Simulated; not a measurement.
# V_Ga (0) in a 54-atom cell of GaN (F-43m)

One charge state (0) of a vacancy in GaN (F-43m), run in a cell of 54 host atoms with 1 Ga taken out.

Program: an electronic-structure code. Level of theory: plane-wave PAW DFT, r2SCAN and HSE06; relaxation and single points of a defect supercell. Results are calculated unless marked as measured.

Report form: the programs' logs are mostly left out.

### 1. Starting point

The cell holds 53 atoms: 26 Ga and 27 N. Its edges and angles: a = 9.542 Å, b = 9.542 Å, c = 9.542 Å, α = 60.0°, β = 60.0°, γ = 60.0°. It derives from GaN (space group F-43m). Nearest the centre at fractional (0.333, 0.667, 0.667): N34 at 1.95 Å, N30 at 1.95 Å, N18 at 1.95 Å, N35 at 1.95 Å, Ga17 at 3.18 Å, Ga5 at 3.18 Å, Ga13 at 3.18 Å, Ga23 at 3.18 Å.

Coordinates:

```xyz
53
Lattice="0.0000 6.7473 6.7473 6.7473 0.0000 6.7473 6.7473 6.7473 0.0000" Properties=species:S:1:pos:R:3 pbc="T T T"
Ga    0.0000    0.0000    0.0000
N     1.1245    1.1245    1.1245
Ga    2.2491    2.2491    0.0000
N     3.3736    3.3736    1.1245
Ga    4.4982    4.4982    0.0000
N     5.6227    5.6227    1.1245
Ga    2.2491    0.0000    2.2491
N     3.3736    1.1245    3.3736
Ga    4.4981    2.2491    2.2491
N     5.6228    3.3736    3.3736
Ga    6.7473    4.4982    2.2491
N     7.8719    5.6227    3.3736
Ga    4.4982    0.0000    4.4982
N     5.6227    1.1245    5.6227
Ga    6.7473    2.2491    4.4982
N     7.8719    3.3736    5.6227
Ga    8.9964    4.4982    4.4982
N    10.1209    5.6227    5.6227
Ga    0.0000    2.2491    2.2491
N     1.1245    3.3736    3.3736
Ga    2.2491    4.4981    2.2491
N     3.3736    5.6228    3.3736
Ga    4.4982    6.7473    2.2491
N     5.6227    7.8719    3.3736
Ga    2.2491    2.2491    4.4981
N     3.3736    3.3736    5.6228
Ga    4.4981    4.4981    4.4981
N     5.6228    5.6228    5.6228
Ga    6.7473    6.7473    4.4981
N     7.8719    7.8719    5.6228
Ga    4.4982    2.2491    6.7473
N     5.6227    3.3736    7.8719
Ga    6.7473    4.4981    6.7473
N     7.8719    5.6228    7.8719
N    10.1209    7.8719    7.8719
Ga    0.0000    4.4982    4.4982
N     1.1245    5.6227    5.6227
Ga    2.2491    6.7473    4.4982
N     3.3736    7.8719    5.6227
Ga    4.4982    8.9964    4.4982
N     5.6227   10.1209    5.6227
Ga    2.2491    4.4982    6.7473
N     3.3736    5.6227    7.8719
Ga    4.4981    6.7473    6.7473
N     5.6228    7.8719    7.8719
Ga    6.7473    8.9964    6.7473
N     7.8719   10.1209    7.8719
Ga    4.4982    4.4982    8.9964
N     5.6227    5.6227   10.1209
Ga    6.7473    6.7473    8.9964
N     7.8719    7.8719   10.1209
Ga    8.9964    8.9964    8.9964
N    10.1209   10.1209   10.1209
```

Known beforehand: the electronic dielectric constant, 6.00, and the static one, 10.56, computed on the host (DFPT, PBEsol).

The cell's shortest repeat is 9.5 Å.

The run is spin-polarised, with the moment locked to 3 μB.

### 2. Geometry, r2SCAN

Each atom starts 0.05 Å or so off its site in a random direction: a symmetric start keeps its symmetry, and would miss off-centre moves and Jahn–Teller distortions. Forces are taken on a 2×2×2 shifted mesh. The moment is locked at 3 μB to get this spin state; other moments, where tried, are runs of their own.

q0_M3.relax/input.yaml reads:

```yaml
crystal:
  lattice:
    - [0.0, 2.24909695, 2.24909695]
    - [2.24909695, 0.0, 2.24909695]
    - [2.24909695, 2.24909695, 0.0]
  atoms:
    - { symbol: Ga, position: [0.0, 0.0, 0.0] }
    - { symbol: "N", position: [0.25, 0.25, 0.25] }
  supercell: [3, 3, 3]
  defects: [{ vacancy: 34 }]
basis:
  ecutwfc: 500
  xc_grid: 2
hamiltonian:
  xc: r2scan
  pseudopotentials: { kind: paw, paw: { folder: soft_1 } }
kpoints:
  mp_grid: { grid: [2, 2, 2], shift: [0.5, 0.5, 0.5] }
magnetization:
  spin_polarized: true
  initial_magnetization: 3
  spin_locking: { lock_magnetization: hard }
scf:
  occupations: { method: fixed }
  max_iter: 60
output:
  forces: true
  charged_corrections:
    epsilon: 6.0
    static_epsilon: 10.56
    defect_position: [0.333333, 0.666667, 0.666667]
relax:
  f_tol: 0.02
  max_steps: 60
  random_displacement: { amplitude: 0.05, seed: 1288 }
checkpoint:
  write: "../q0_M3.relax.run"
  compress: false
  write_wavefunctions: true
  write_every: 100000
```

The run is started by

```sh
$ dft run input.yaml --threads 32 --pin off --max-ram 84787MiB --backend cuda --events-out ev --progress --plain --runs-dir out --max-vram 78GiB
```

Wall time 11 s (1 × NVIDIA GB200 with 32 threads of Arm Neoverse V2, shared host); peak memory 3.5 GiB.

Step by step:

| step | energy less that of the first step (eV) | largest force component (eV/Å) |
| --- | --- | --- |
| 1 | 0.0000 | 1.9029 |
| 2 | -1.5709 | 1.0570 |
| 3 | -2.0334 | 0.0842 |
| 4 | -2.0382 | 0.0387 |
| 5 | -2.0387 | 0.0082 |

The atoms that moved most (Å, from the sites as typed, ahead of the random displacement, the mean shift of all atoms taken out):

| atom | dx | dy | dz | length |
| --- | --- | --- | --- | --- |
| N30 | -0.116 | 0.116 | -0.116 | 0.201 |
| N18 | 0.116 | -0.116 | -0.116 | 0.201 |
| N34 | -0.116 | -0.116 | 0.116 | 0.201 |
| N35 | 0.102 | 0.102 | 0.102 | 0.176 |
| Ga21 | 0.022 | -0.001 | 0.004 | 0.022 |
| Ga13 | 0.004 | 0.022 | -0.001 | 0.022 |
| Ga17 | -0.022 | -0.002 | -0.002 | 0.022 |
| Ga25 | 0.022 | 0.004 | -0.001 | 0.022 |

The largest force component ends at 0.0082 eV/Å, within the tolerance of 0.02 eV/Å. The energy fell by 2.04 eV, counted from the randomly displaced start.

The atoms nearest to the centre after the run:

| atom | distance (Å) |
| --- | --- |
| N35 | 2.127 |
| N30 | 2.145 |
| N34 | 2.145 |
| N18 | 2.152 |
| Ga52 | 3.175 |
| Ga31 | 3.179 |
| Ga23 | 3.179 |
| Ga29 | 3.179 |
| Ga46 | 3.179 |
| Ga50 | 3.180 |
| Ga33 | 3.180 |
| Ga17 | 3.184 |
| Ga25 | 3.184 |
| Ga21 | 3.185 |
| Ga5 | 3.188 |
| Ga13 | 3.189 |

### 3. Levels and charges at this geometry

This run also reports how far each state near the gap is spread, and the spin density at the nuclei.

q0_M3.semi/input.yaml reads:

```yaml
crystal:
  checkpoint: "../q0_M3.relax.run"
  host: checkpoint
basis:
  ecutwfc: 500
  xc_grid: 2
hamiltonian:
  xc: r2scan
  pseudopotentials: { kind: paw, paw: { folder: soft_1 } }
kpoints:
  mp_grid: { grid: [2, 2, 2], shift: [0.5, 0.5, 0.5] }
magnetization:
  spin_polarized: true
  initial_magnetization: 3
  spin_locking: { lock_magnetization: hard }
scf:
  occupations: { method: fermi_dirac, width: 0.01 }
  max_iter: 60
output:
  forces: true
  charged_corrections:
    epsilon: 6.0
    static_epsilon: 10.56
    defect_position: [0.333333, 0.666667, 0.666667]
  eigenvalues: true
  eigenstates: { localisation: true }
  efg: {}
checkpoint:
  read: "../q0_M3.relax.run"
  write: "../q0_M3.semi.run"
  compress: false
  write_wavefunctions: false
  write_every: 100000
```

It took 5.1 s on 1 × NVIDIA GB200 with 32 threads; peak memory 2.9 GiB; 75 s of CPU time.

From eigenstates.tsv, first k-point; energies on the run's zero. The participation number counts the atoms that a state is spread over, of 53; bands count from 0.

| spin | band | energy (eV) | occupation | participation | largest share on | share |
| --- | --- | --- | --- | --- | --- | --- |
| down | 229 | 8.300 | 1.00 | 25.9 | N20 | 0.07 |
| down | 230 | 8.448 | 1.00 | 30.9 | N35 | 0.06 |
| down | 231 | 8.448 | 1.00 | 30.9 | N35 | 0.06 |
| down | 232 | 8.597 | 1.00 | 7.6 | N30 | 0.18 |
| down | 233 | 8.836 | 1.00 | 31.6 | N47 | 0.05 |
| down | 234 | 8.836 | 1.00 | 31.6 | N37 | 0.05 |
| down | 235 | 9.989 | 0.00 | 3.3 | N35 | 0.54 |
| down | 236 | 10.356 | 0.00 | 3.8 | N34 | 0.41 |
| down | 237 | 10.356 | 0.00 | 3.8 | N18 | 0.46 |
| down | 238 | 11.997 | 0.00 | 51.6 | N10 | 0.03 |
| down | 239 | 13.683 | 0.00 | 50.6 | Ga36 | 0.03 |
| up | 232 | 8.204 | 1.00 | 25.3 | N30 | 0.10 |
| up | 233 | 8.285 | 1.00 | 11.2 | N35 | 0.25 |
| up | 234 | 8.434 | 1.00 | 32.7 | N34 | 0.05 |
| up | 235 | 8.434 | 1.00 | 32.6 | N30 | 0.06 |
| up | 236 | 8.864 | 1.00 | 34.9 | N39 | 0.04 |
| up | 237 | 8.864 | 1.00 | 34.9 | N43 | 0.04 |
| up | 238 | 11.912 | 0.00 | 51.8 | N10 | 0.02 |
| up | 239 | 13.628 | 0.00 | 51.3 | Ga36 | 0.03 |
| up | 240 | 13.763 | 0.00 | 48.1 | Ga9 | 0.03 |
| up | 241 | 13.786 | 0.00 | 48.7 | Ga11 | 0.03 |
| up | 242 | 13.786 | 0.00 | 48.7 | Ga15 | 0.03 |

Under r2SCAN at the first k-point of a 2×2×2 shifted mesh, the highest filled state is spin up, spread over 35 of 53 atoms, and the lowest empty one, 1.12 eV above it, is spin down, spread over 3 of 53 atoms.

The largest moments in the atoms' spheres: N18 0.51, N30 0.51, N34 0.51, N35 0.45, N24 0.07, N53 0.07 μB.

Isotropic hyperfine couplings from the contact spin densities (Fermi contact term with core polarisation, no dipolar part), the largest:

| atom | isotope | distance from the centre (Å) | contact spin density (e/Å³) | A (MHz) |
| --- | --- | --- | --- | --- |
| Ga17 | 69Ga | 3.18 | -0.732 | -38.9 |
| Ga29 | 69Ga | 3.18 | -0.732 | -38.9 |
| Ga33 | 69Ga | 3.18 | -0.731 | -38.9 |
| Ga5 | 69Ga | 3.19 | -0.702 | -37.3 |
| Ga46 | 69Ga | 3.18 | -0.701 | -37.3 |
| Ga50 | 69Ga | 3.18 | -0.701 | -37.3 |
| Ga25 | 69Ga | 3.18 | -0.701 | -37.3 |
| Ga21 | 69Ga | 3.18 | -0.701 | -37.3 |
| Ga13 | 69Ga | 3.19 | -0.701 | -37.3 |
| Ga31 | 69Ga | 3.18 | -0.677 | -36.0 |

### 4. Levels and charges at this geometry, HSE06

Exact exchange opens the gap and lessens the self-interaction that spreads bound carriers; this run is a single point, since a relaxation would cost many times more. This run also reports how far each state near the gap is spread, and the spin density at the nuclei.

q0_M3.hybm/input.yaml, as its differences from q0_M3.semi/input.yaml of step 3:

```diff
@@ -4,6 +4,6 @@
 basis:
-  ecutwfc: 500
+  ecutwfc: 420
   xc_grid: 2
 hamiltonian:
-  xc: r2scan
+  xc: hse06
   pseudopotentials: { kind: paw, paw: { folder: soft_1 } }
@@ -28,4 +28,3 @@
 checkpoint:
-  read: "../q0_M3.relax.run"
-  write: "../q0_M3.semi.run"
+  write: "../q0_M3.hybm.run"
   compress: false
```

Run time: 38 s. Hardware: 1 × NVIDIA GB200 with 32 threads; peak memory 4 GiB.

Under HSE06 at a 2×2×2 shifted mesh the largest force component on this structure is 0.11 eV/Å, so it isn't at rest in these settings.

Under HSE06 at the first k-point of a 2×2×2 shifted mesh, the highest filled state is spin down, spread over 7 of 53 atoms, and the lowest empty one, 1.69 eV above it, is spin down, spread over 3 of 53 atoms.

The largest moments in the atoms' spheres: N18 0.53, N30 0.53, N34 0.53, N35 0.45, N24 0.06, N53 0.06 μB.

Isotropic hyperfine couplings from the contact spin densities (Fermi contact term with core polarisation, no dipolar part), the largest:

| atom | isotope | distance from the centre (Å) | contact spin density (e/Å³) | A (MHz) |
| --- | --- | --- | --- | --- |
| Ga29 | 69Ga | 3.18 | -0.714 | -38.0 |
| Ga17 | 69Ga | 3.18 | -0.714 | -38.0 |
| Ga33 | 69Ga | 3.18 | -0.714 | -37.9 |
| Ga5 | 69Ga | 3.19 | -0.662 | -35.2 |
| Ga46 | 69Ga | 3.18 | -0.662 | -35.2 |

From the caveats of place-levels on the HSE06 run of this state at a 2×2×2 shifted mesh, each cut to its opening words:

- charge 0 (3 μB): it set out from the moments of a save, which an earlier run chose
- charge 0 (3 μB): flagged: stability check not made

### 5. Summary of results

```json
{
  "charge": "0",
  "total moment": "3.00 μB, locked in the input",
  "energy gained in the first finished relaxation of this state as set up": "2.04 eV, from the randomly displaced start",
  "largest displacement from the ideal sites (r2SCAN)": "0.20 Å",
  "atoms nearest to the centre (r2SCAN)": "N 2.13, N 2.14, N 2.14, N 2.15, Ga 3.17, Ga 3.18, Ga 3.18, Ga 3.18, Ga 3.18, Ga 3.18, Ga 3.18, Ga 3.18, Ga 3.18, Ga 3.18 Å",
  "highest filled state at the first k-point (r2SCAN, 2×2×2 shifted mesh)": "spin up, spread over 35 of 53 atoms",
  "lowest empty state at the first k-point (r2SCAN, 2×2×2 shifted mesh)": "1.12 eV above it, spin down, spread over 3 of 53 atoms",
  "largest moment in an atom's sphere (r2SCAN, 2×2×2 shifted mesh)": "0.51 μB on N18, 2.2 Å from the centre; 2 others come within a tenth of that",
  "largest contact hyperfine coupling (r2SCAN, 2×2×2 shifted mesh)": "-39 MHz (69Ga, Ga17)",
  "highest filled state at the first k-point (HSE06, 2×2×2 shifted mesh)": "spin down, spread over 7 of 53 atoms",
  "lowest empty state at the first k-point (HSE06, 2×2×2 shifted mesh)": "1.69 eV above it, spin down, spread over 3 of 53 atoms",
  "largest moment in an atom's sphere (HSE06, 2×2×2 shifted mesh)": "0.53 μB on N18, 2.2 Å from the centre; 2 others come within a tenth of that",
  "largest contact hyperfine coupling (HSE06, 2×2×2 shifted mesh)": "-38 MHz (69Ga, Ga29)"
}
```

In words: At charge 0 the cell relaxes by 2.04 eV from its start (a figure that depends in part on that start) in its first finished relaxation; after the last one (r2SCAN) atoms stand up to 0.20 Å from the ideal sites; at the first k-point (r2SCAN, 2×2×2 shifted mesh) the highest filled state is spread over 35 of 53 atoms and the lowest empty one lies 1.12 eV above it. place-levels (HSE06) holds charge 0 at 3 μB (lowest) and 1 μB (0.09 eV over the lowest), and puts (+1/0) at 0.54 eV and (0/−1) at 1.55 eV above the valence top, with a gap of 3.00 eV. The energy fell by 2.039 eV from the randomly displaced start; against the sites as typed, N30 ends farthest off, by 0.20 Å, once the mean shift is taken out. Limits (r2SCAN results): r2SCAN makes the gap too small and tends to spread out bound carriers.

[Logs are printed without paths, hosts, clocks, repeated set-up lines and the standing remarks that a program may print on its own settings, such as how far it seeks lower states.]

[Hosts, paths, dates, database ids (printed as entryN), source tags and the programs' standing remarks are cut or masked in the printed files.]

[A defect's name tells the site on which it was built; relaxed atoms can leave that site.]

[For some hosts the program warned that the k-mesh of the response run may be too coarse for force constants and the static dielectric constant; such warnings are not shown here.]
